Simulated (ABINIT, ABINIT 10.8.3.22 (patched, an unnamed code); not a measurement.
**A GW run on CsH (Pm-3m) in ABINIT, with inputs changed**

A base run on CsH (Pm-3m), then changed inputs.

Method: LDA and many-body steps on it, plane waves, in ABINIT 10.8.3.22 (patched build).

Report form: the programs' logs are mostly left out.

### 1. Starting point

Symmetry: Pm-3m, No. 221, cubic system. The conventional cell has a = 3.818 Å, b = 3.818 Å, c = 3.818 Å, α = 90.00°, β = 90.00°, γ = 90.00°. Nearest to Cs lie 8 H at 3.31 Å. Nearest to H lie 8 Cs at 3.31 Å. Farther neighbours are not listed.

The cell and positions are those that the Materials Project relaxed with its own functionals (PBE, PBE+U or r2SCAN), kept fixed. Spin-orbit coupling is left out unless a step names it.

### 2. Screening, 4×4×4 mesh, 41 bands, screening to 114.3 eV

This step: ABINIT 10.8.3.22 (patched build); RPA screening on LDA, plane waves, norm-conserving pseudopotentials.

The RPA dielectric matrix is built and inverted for each q.

run.abi

```
acell 3*1.0 Angstrom
rprim 
  3.818408540000 0.000000000000 0.000000000000
  0.000000000000 3.818408540000 0.000000000000
  0.000000000000 0.000000000000 3.818408540000
ntypat 2
znucl 55 1
natom 2
typat 1 2
xred 
  0.000000000000 0.000000000000 0.000000000000
  0.500000000000 0.500000000000 0.500000000000
pp_dirpath "pseudos"
pseudos "Cs.upf, H.upf"
ecut 31
ngkpt 4 4 4
nshiftk 1
shiftk 0 0 0
kptopt 1
chksymbreak 0
istwfk *1
occopt 1
irdwfk 1
optdriver 3
nband 41
ecuteps 4.2
inclvkb 2
awtr 1
symchi 1
indata_prefix "in"
outdata_prefix "out"
tmpdata_prefix "tmp"
```

The run is started by

```
> abinit run.abi > log
```

Elapsed: 15 s, on 1 MPI rank of Arm Neoverse V1, shared host; peak memory 0.19 GiB.

Numbers from this step:

| Item | Value |
| --- | --- |
| ε∞ with local fields, on this mesh, along the program's q direction | 3.833 |
| the same without local fields | 4.357 |
| plasma frequency | 15.74 eV |
| plane waves in the screening matrix | 171 |

Local fields lower ε∞ by 12 %. On a Γ-centred mesh this coarse the value itself is usually too large, while a short band sum pulls it down.

### 3. Base

The self-energy is evaluated for the states that the input lists, and the levels follow from it, in one-shot runs by the linearised quasiparticle equation.

This step: G0W0 on LDA, plane waves, norm-conserving pseudopotentials.

Changes to run.abi since step 2:

```diff
@@ -23,8 +23,19 @@
 irdwfk 1
-optdriver 3
+optdriver 4
 nband 41
+gwcalctyp 0
+ecutsigx 31
+symsigma 1
+nkptgw 3
+kptgw 
+  0.5000000000 0.5000000000 0.5000000000
+  0.5000000000 0.0000000000 0.0000000000
+  0.0000000000 0.0000000000 0.0000000000
+bdgw 
+  2 8
+  3 7
+  2 7
 ecuteps 4.2
-inclvkb 2
-awtr 1
-symchi 1
+irdscr 1
+ppmodel 1
 indata_prefix "in"
```

The run is started by

```
> abinit run.abi > log
```

Elapsed: 16 s, on 1 MPI rank; peak memory 0.21 GiB.

This step gave:

```
G0W0 gap on the points computed              : 4.261 eV
starting gap on the mesh                     : 2.297 eV
k of the valence top                         : 0.5, 0.5, 0.5
k of the conduction bottom                   : 0.5, 0, 0
Z at the valence top                         : 0.772
Z at the conduction bottom                   : 0.827
least direct G0W0 gap on the computed points : 4.402 eV
```

The gap on the mesh goes from 2.30 eV to 4.26 eV, a correction of +1.96 eV.

### 4. A keyword of another program

Changes to run.abi since step 3:

```diff
@@ -40,2 +40,3 @@
 ppmodel 1
+ENCUTGW 100
 indata_prefix "in"
```

The run is started by

```
> abinit run.abi > log
```

Wall time 0.22 s (1 MPI rank); peak memory 0.05 GiB.

The run stopped with an error after 0.22 s.

The program's words: Found token: `ENCUTGW` in the input file. This name is not one of the registered input variable names (see Action: check your input file. Perhaps you mistyped the input variable, or specified "img", although this was not permitted for this input variable.

The fault put into this input: a keyword of another program.

### 5. Side by side

Times are wall times on 1 MPI rank of Arm Neoverse V1, shared host, good to a factor of about two. A run's time includes the screening step that it read.

```
 run   mesh  bands  screening cutoff (eV)  DFT gap (eV)  gap on the mesh (eV)  direct (eV)  ε∞ used  time
base  4×4×4     41                  114.3         2.297                 4.261        4.402     3.83  32 s
```

### 6. Results

```json
{"base": "4.261 eV", "known limits": "not at the basis limit; no spin-orbit coupling; coarse k mesh"}
```

Bands and cutoff are finite, so the gap is not at the basis limit. The miss can reach some tenths of an eV and take either sign; the mesh is an error of its own. In the G0W0 run levels were corrected at 3 k points alone, so a gap called «on the mesh» is the least over those, and an edge elsewhere would be missed. The 4×4×4 mesh is coarse for this cell, which bears on the long-range parts of exchange and screening. The many-body steps are scalar-relativistic: spin-orbit coupling is not in them.

[Paths, hosts, dates, memory and timing lines, banners, echoed tables and standing remarks are left out of the program output.]

[Logs are printed without paths, hosts, clocks, repeated set-up lines and the standing remarks that a program may print on its own settings, such as how far it seeks lower states.]

[Runs of the session that timed out or met a known fault of the program may be left out.]

[Hosts, paths, dates, database ids (printed as entryN), source tags and the programs' standing remarks are cut or masked in the printed files.]

[G0W0 gaps are taken among the corrected bands and points alone; a level outside them can change the order at an edge.]

[Where the unnamed code stands beside ABINIT at settings called matched, ABINIT's density can come from a denser mesh and the files from another edition; pairs whose starting gaps differed by over 0.03 eV were left out, so agreement reads better than it is.]
